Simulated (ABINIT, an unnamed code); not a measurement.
# Cu2WS4 (P-42m): changed settings of a GW run in ABINIT

A base run on Cu2WS4 (P-42m), then changed inputs.

Main program and level: ABINIT 10.8.3; LDA and many-body steps on it, plane waves.

In doubt: a PseudoDojo file used here is known to give poor structures and forces, which bears on pressures, cells, forces and phonons.

### 1. The structure

Symmetry: P-42m, No. 111, tetragonal system. Conventional cell: a = 5.414 Å, b = 5.414 Å, c = 5.484 Å, α = 90.00°, β = 90.00°, γ = 90.00°. Nearest to Cu lie 4 S at 2.31 Å. Nearest to W lie 4 S at 2.23 Å. Nearest to S lie 1 W at 2.23 Å and 2 Cu at 2.31 Å. Farther neighbours and most contacts between anions are not listed.

The cell and positions are those that the Materials Project relaxed with its own functionals (PBE, PBE+U or r2SCAN), kept fixed. Spin-orbit coupling is left out unless a step names it.

### 2. Screening, 2×2×2 mesh, 172 bands, screening to 141.5 eV

This step: ABINIT 10.8.3; RPA screening on LDA, plane waves, norm-conserving pseudopotentials.

The RPA dielectric matrix is built and inverted for each q.

File run.abi:

```
acell 3*1.0 Angstrom
rprim 
  5.414008660000 0.000000000000 0.000000000000
  0.000000000000 5.414008660000 0.000000000000
  0.000000000000 0.000000000000 5.483928590000
ntypat 3
znucl 29 74 16
natom 7
typat 1 1 2 3 3 3 3
xred 
  0.000000000000 0.500000000000 0.000000000000
  0.500000000000 0.000000000000 0.000000000000
  0.000000000000 0.000000000000 0.000000000000
  0.238152940000 0.761847060000 0.235190380000
  0.761847060000 0.761847060000 0.764809620000
  0.238152940000 0.238152940000 0.764809620000
  0.761847060000 0.238152940000 0.235190380000
pp_dirpath "pseudos"
pseudos "Cu.upf, W.upf, S.upf"
ecut 38
ngkpt 2 2 2
nshiftk 1
shiftk 0 0 0
kptopt 1
chksymbreak 0
istwfk *1
occopt 1
irdwfk 1
optdriver 3
nband 172
ecuteps 5.2
inclvkb 2
awtr 1
symchi 1
indata_prefix "in"
outdata_prefix "out"
tmpdata_prefix "tmp"
```

The run is started by

```bash
OMP_NUM_THREADS=1 mpirun -n 4 abinit run.abi > log
```

Output:

```text
.Version 10.8.3 of ABINIT. v10.8.2 released Aug 2026.

 Symmetries : space group P-4 2 m (#111); Bravais tP (primitive tetrag.)
[... echo of the input left out ...]
== DATASET  1 ==================================================================
-   mpi_nproc: 4, omp_nthreads: 1 (-1 if OMP is not activated)

--- !DatasetInfo
iteration_state: {dtset: 1, }
dimensions: {natom: 7, nkpt: 6, mband: 172, nsppol: 1, nspinor: 1, nspden: 1, mpw: 12168, }
cutoff_energies: {ecut:  38.0, pawecutdg:  -1.0, }
electrons: {nelect:   7.60000000E+01, charge:   0.00000000E+00, occopt:   1.00000000E+00, tsmear:   1.00000000E-02, }

 SCREENING: Calculation of the susceptibility and dielectric matrices

 Based on a program developped by R.W. Godby, V. Olevano, G. Onida, and L. Reining.
 Incorporated in ABINIT by V. Olevano, G.-M. Rignanese, and M. Torrent.
.Using double precision arithmetic ; gwpc =  8

[... cell and pseudopotentials left out ...]
--------------------------------------------------------------------------------

 ==== K-mesh for the wavefunctions ====
 Number of points in the irreducible wedge :     6
[... list of points left out ...]
 Together with  8 symmetry operations and time-reversal symmetry
 yields     8 points in the full Brillouin Zone.

 ==== Q-mesh for the screening function ====
 Number of points in the irreducible wedge :     6
[... list of points left out ...]
 Together with  8 symmetry operations and time-reversal symmetry
 yields     8 points in the full Brillouin Zone.

 setmesh: FFT mesh size selected  =    40x   40x   40
          total number of points  =        64000

 vcoul_init : cutoff-mode = AUXILIARY_FUNCTION
 q-points for optical limit:   1
     1)      0.000010    0.000020    0.000030

- screening: taking advantage of time-reversal symmetry
- Maximum band index for partially occupied states nbvw = 38
- Remaining bands to be divided among processors   nbcw = 134
- Number of bands treated by each node ~33

 Number of electrons calculated from density =   76.0000; Expected =   76.0000
 average of density, n =  0.070063
 r_s =    1.5048
 omega_plasma =   25.5328 [eV]

 calculating chi0 at frequencies [eV] :
  1    0.000000E+00    0.000000E+00
  2    0.000000E+00    2.553285E+01

--------------------------------------------------------------------------------
  q-point number  1        q = ( 0.000000, 0.000000, 0.000000) [r.l.u.]
--------------------------------------------------------------------------------
[... chi0 elements left out ...]
 For q-point:  0.000010 0.000020 0.000030
  dielectric constant =   4.9426
  dielectric constant without local fields =   7.3640

  Average fulfillment of the sum rule on Im[epsilon] for q-point    1 :     45.90  [%]
[... wings left out ...]
  q-point number  2        q = ( 0.500000, 0.000000, 0.000000) [r.l.u.]
--------------------------------------------------------------------------------
[... chi0 elements left out ...]
  Average fulfillment of the sum rule on Im[epsilon] for q-point    2 :     50.32  [%]

 [... 4 further q-points ...]
```

The job ended after 2.9 min (4 MPI ranks of Intel Xeon 6975P-C (Granite Rapids), shared host; peak memory 3 GiB).

Numbers from this step:

```
ε∞ with local fields, on this mesh, along the program's q direction : 4.943
the same without local fields                                       : 7.364
plasma frequency                                                    : 25.53 eV
plane waves in the screening matrix                                 : 619
```

Local fields lower ε∞ by 33 %. On a Γ-centred mesh this coarse the value itself is usually too large, while a short band sum pulls it down.

### 3. Base

The self-energy is evaluated for the states that the input lists, and the levels follow from it, in one-shot runs by the linearised quasiparticle equation.

This step: G0W0 on LDA, plane waves, norm-conserving pseudopotentials.

run.abi, as its differences from that of step 2:

```diff
@@ -28,8 +28,19 @@
 irdwfk 1
-optdriver 3
+optdriver 4
 nband 172
+gwcalctyp 0
+ecutsigx 38
+symsigma 1
+nkptgw 3
+kptgw 
+  0.5000000000 0.5000000000 0.5000000000
+  0.5000000000 0.0000000000 0.0000000000
+  0.0000000000 0.0000000000 0.0000000000
+bdgw 
+  36 40
+  37 40
+  36 40
 ecuteps 5.2
-inclvkb 2
-awtr 1
-symchi 1
+irdscr 1
+ppmodel 1
 indata_prefix "in"
```

Output:

```text
.Version 10.8.3 of ABINIT. v10.8.2 released Aug 2026.

 Symmetries : space group P-4 2 m (#111); Bravais tP (primitive tetrag.)
[... echo of the input left out ...]
== DATASET  1 ==================================================================
-   mpi_nproc: 4, omp_nthreads: 1 (-1 if OMP is not activated)

--- !DatasetInfo
iteration_state: {dtset: 1, }
dimensions: {natom: 7, nkpt: 6, mband: 172, nsppol: 1, nspinor: 1, nspden: 1, mpw: 12168, }
cutoff_energies: {ecut:  38.0, pawecutdg:  -1.0, }
electrons: {nelect:   7.60000000E+01, charge:   0.00000000E+00, occopt:   1.00000000E+00, tsmear:   1.00000000E-02, }

 SIGMA: Calculation of the GW corrections

 Based on a program developped by R.W. Godby, V. Olevano, G. Onida, and L. Reining.
 Incorporated in ABINIT by V. Olevano, G.-M. Rignanese, and M. Torrent.
.Using double precision arithmetic ; gwpc =  8

[... cell and pseudopotentials left out ...]
--------------------------------------------------------------------------------

 ==== K-mesh for the wavefunctions ====
 Number of points in the irreducible wedge :     6
[... list of points left out ...]
 Together with  8 symmetry operations and time-reversal symmetry
 yields     8 points in the full Brillouin Zone.

 ==== Q-mesh for screening function ====
 Number of points in the irreducible wedge :     6
[... list of points left out ...]
 Together with  8 symmetry operations and time-reversal symmetry
 yields     8 points in the full Brillouin Zone.

 vcoul_init : cutoff-mode = AUXILIARY_FUNCTION
 q-points for optical limit:   1
     1)      0.000010    0.000020    0.000030
 setmesh: FFT mesh size selected  =    60x   60x   60
          total number of points  =       216000

 Number of electrons calculated from density =   76.0000; Expected =   76.0000
 average of density, n =  0.070063
 r_s =    1.5048
 omega_plasma =   25.5328 [eV]

 === KS Band Gaps ===
  >>>> For spin  1
   Minimum direct gap =   1.7352 [eV], located at k-point      :   0.5000  0.0000  0.0000
   Fundamental gap    =   1.3733 [eV], Top of valence bands at :   0.5000  0.5000  0.5000
                                       Bottom of conduction at :   0.5000  0.0000  0.0000
 SIGMA fundamental parameters:
 PLASMON POLE MODEL  1
 number of plane-waves for SigmaX                12149
 number of plane-waves for SigmaC and W            619
 number of plane-waves for wavefunctions         12149
 number of bands                                   172
 number of independent spin polarizations            1
 number of spinorial components                      1
 number of k-points in IBZ                           6
 number of q-points in IBZ                           6
 number of symmetry operations                       8
 number of k-points in BZ                            8
 number of q-points in BZ                            8
 number of frequencies for dSigma/dE                 9
 frequency step for dSigma/dE [eV]                0.25
 number of omega for Sigma on real axis              0
 max omega for Sigma on real axis  [eV]           0.00
 zcut for avoiding poles [eV]                     0.10

 EPSILON^-1 parameters (SCR file):
 dimension of the eps^-1 matrix on file            619
 dimension of the eps^-1 matrix used               619
 number of plane-waves for wavefunctions         12149
 number of bands                                   172
 number of q-points in IBZ                           6
 number of frequencies                               2
 number of real frequencies                          1
 number of imag frequencies                          1

 matrix elements of self-energy operator (all in [eV])

 Perturbative Calculation

--- !SelfEnergy_ee
iteration_state: {dtset: 1, }
kpoint     : [   0.500,    0.500,    0.500, ]
spin       : 1
KS_gap     :    2.184
QP_gap     :    3.523
Delta_QP_KS:    1.340
data: !SigmaeeData |
     Band     E0 <VxcDFT>   SigX SigC(E0)      Z dSigC/dE  Sig(E)    E-E0       E
       36   3.515 -19.428 -23.314   3.564   0.756  -0.323 -19.671  -0.243   3.271
       37   3.515 -19.428 -23.314   3.564   0.756  -0.323 -19.671  -0.243   3.271
       38   3.524 -21.296 -25.545   4.024   0.753  -0.328 -21.465  -0.169   3.354
       39   5.707 -17.164 -13.204  -2.456   0.778  -0.285 -15.994   1.170   6.878
       40   5.717 -15.565 -11.200  -2.840   0.781  -0.281 -14.374   1.190   6.908

--- !SelfEnergy_ee
iteration_state: {dtset: 1, }
kpoint     : [   0.500,    0.000,    0.000, ]
spin       : 1
KS_gap     :    1.735
QP_gap     :    3.164
Delta_QP_KS:    1.429
data: !SigmaeeData |
     Band     E0 <VxcDFT>   SigX SigC(E0)      Z dSigC/dE  Sig(E)    E-E0       E
       37   3.056 -20.041 -24.382   4.052   0.752  -0.329 -20.258  -0.217   2.839
[...]
--- !SelfEnergy_ee
iteration_state: {dtset: 1, }
kpoint     : [   0.000,    0.000,    0.000, ]
spin       : 1
KS_gap     :    1.966
QP_gap     :    3.422
Delta_QP_KS:    1.455
data: !SigmaeeData |
     Band     E0 <VxcDFT>   SigX SigC(E0)      Z dSigC/dE  Sig(E)    E-E0       E
[...]
38   3.097 -21.749 -26.254   4.364   0.748  -0.337 -21.854  -0.106   2.991
       39   5.063 -17.274 -12.934  -2.614   0.782  -0.279 -15.925   1.349   6.413
       40   5.239 -19.478 -15.276  -2.366   0.777  -0.286 -18.050   1.427   6.666

== END DATASET(S) ==============================================================
================================================================================

 -outvars: echo values of variables after computation  --------
           etotal      0.0000000000E+00
            nband         172
             nkpt           6
          spgroup         111
 [... the other variables as echoed above ...]

 Calculation completed.
```

It took 55 s on 4 MPI ranks; peak memory 2.2 GiB; 3.6 min of CPU time.

This step gave:

```yaml
g0w0_gap_on_the_points_computed: 2.716 eV
starting_gap_on_the_mesh: 1.373 eV
k_of_the_valence_top: 0.5, 0.5, 0.5
k_of_the_conduction_bottom: 0.5, 0, 0
z_at_the_valence_top: 0.753
z_at_the_conduction_bottom: 0.785
least_direct_g0w0_gap_on_the_computed_points: 3.164 eV
```

The gap on the mesh goes from 1.37 eV to 2.72 eV, a correction of +1.34 eV.

### 4. Smaller part of the screening matrix

run.abi, as its differences from that of step 3:

```diff
@@ -42,3 +42,3 @@
   36 40
-ecuteps 5.2
+ecuteps 2.6
 irdscr 1
```

Output:

```text
.Version 10.8.3 of ABINIT. v10.8.2 released Aug 2026.

 Symmetries : space group P-4 2 m (#111); Bravais tP (primitive tetrag.)
[... echo of the input left out ...]
== DATASET  1 ==================================================================
-   mpi_nproc: 4, omp_nthreads: 1 (-1 if OMP is not activated)

--- !DatasetInfo
iteration_state: {dtset: 1, }
dimensions: {natom: 7, nkpt: 6, mband: 172, nsppol: 1, nspinor: 1, nspden: 1, mpw: 12168, }
cutoff_energies: {ecut:  38.0, pawecutdg:  -1.0, }
electrons: {nelect:   7.60000000E+01, charge:   0.00000000E+00, occopt:   1.00000000E+00, tsmear:   1.00000000E-02, }

 SIGMA: Calculation of the GW corrections

 Based on a program developped by R.W. Godby, V. Olevano, G. Onida, and L. Reining.
 Incorporated in ABINIT by V. Olevano, G.-M. Rignanese, and M. Torrent.
.Using double precision arithmetic ; gwpc =  8

[... cell and pseudopotentials left out ...]
--------------------------------------------------------------------------------

 ==== K-mesh for the wavefunctions ====
 Number of points in the irreducible wedge :     6
[... list of points left out ...]
 Together with  8 symmetry operations and time-reversal symmetry
 yields     8 points in the full Brillouin Zone.

 ==== Q-mesh for screening function ====
 Number of points in the irreducible wedge :     6
[... list of points left out ...]
 Together with  8 symmetry operations and time-reversal symmetry
 yields     8 points in the full Brillouin Zone.

 vcoul_init : cutoff-mode = AUXILIARY_FUNCTION
 q-points for optical limit:   1
     1)      0.000010    0.000020    0.000030
 setmesh: FFT mesh size selected  =    60x   60x   60
          total number of points  =       216000

 Number of electrons calculated from density =   76.0000; Expected =   76.0000
[...]
number of plane-waves for wavefunctions         12149
 number of bands                                   172
 number of q-points in IBZ                           6
 number of frequencies                               2
 number of real frequencies                          1
 number of imag frequencies                          1

 matrix elements of self-energy operator (all in [eV])

 Perturbative Calculation

--- !SelfEnergy_ee
iteration_state: {dtset: 1, }
kpoint     : [   0.500,    0.500,    0.500, ]
spin       : 1
KS_gap     :    2.184
QP_gap     :    3.706
Delta_QP_KS:    1.522
data: !SigmaeeData |
     Band     E0 <VxcDFT>   SigX SigC(E0)      Z dSigC/dE  Sig(E)    E-E0       E
       36   3.515 -19.428 -23.314   3.405   0.766  -0.306 -19.796  -0.368   3.147
       37   3.515 -19.428 -23.314   3.405   0.766  -0.306 -19.796  -0.368   3.147
       38   3.524 -21.296 -25.545   3.770   0.765  -0.308 -21.662  -0.366   3.157
[...]
--- !SelfEnergy_ee
iteration_state: {dtset: 1, }
kpoint     : [   0.500,    0.000,    0.000, ]
spin       : 1
KS_gap     :    1.735
QP_gap     :    3.233
Delta_QP_KS:    1.497
data: !SigmaeeData |
     Band     E0 <VxcDFT>   SigX SigC(E0)      Z dSigC/dE  Sig(E)    E-E0       E
[...]
--- !SelfEnergy_ee
iteration_state: {dtset: 1, }
kpoint     : [   0.000,    0.000,    0.000, ]
spin       : 1
KS_gap     :    1.966
QP_gap     :    3.582
Delta_QP_KS:    1.616
data: !SigmaeeData |
     Band     E0 <VxcDFT>   SigX SigC(E0)      Z dSigC/dE  Sig(E)    E-E0       E
[...]
39   5.063 -17.274 -12.934  -2.678   0.788  -0.269 -15.964   1.310   6.373
       40   5.239 -19.478 -15.276  -2.490   0.785  -0.274 -18.134   1.344   6.583

== END DATASET(S) ==============================================================
================================================================================

 -outvars: echo values of variables after computation  --------
           etotal      0.0000000000E+00
            nband         172
             nkpt           6
          spgroup         111
 [... the other variables as echoed above ...]

 Calculation completed.
```

Wall time 13 s (4 MPI ranks); peak memory 1.6 GiB.

Numbers from this step:

- G0W0 gap on the points computed: 2.859 eV
- starting gap on the mesh: 1.373 eV
- k of the valence top: 0.5, 0.5, 0.5
- k of the conduction bottom: 0.5, 0, 0
- Z at the valence top: 0.765
- Z at the conduction bottom: 0.792
- least direct G0W0 gap on the computed points: 3.232 eV

[end of part 1 of 2]

[Paths, hosts, dates, memory and timing lines, banners, echoed tables and standing remarks are left out of the program output.]

[Logs are printed without paths, hosts, clocks, repeated set-up lines and the standing remarks that a program may print on its own settings, such as how far it seeks lower states.]

[Runs of the session that timed out or met a known fault of the program may be left out.]

[Hosts, paths, dates, database ids (printed as entryN), source tags and the programs' standing remarks are cut or masked in the printed files.]

[G0W0 gaps are taken among the corrected bands and points alone; a level outside them can change the order at an edge.]

[Where the unnamed code stands beside ABINIT at settings called matched, ABINIT's density can come from a denser mesh and the files from another edition; pairs whose starting gaps differed by over 0.03 eV were left out, so agreement reads better than it is.]
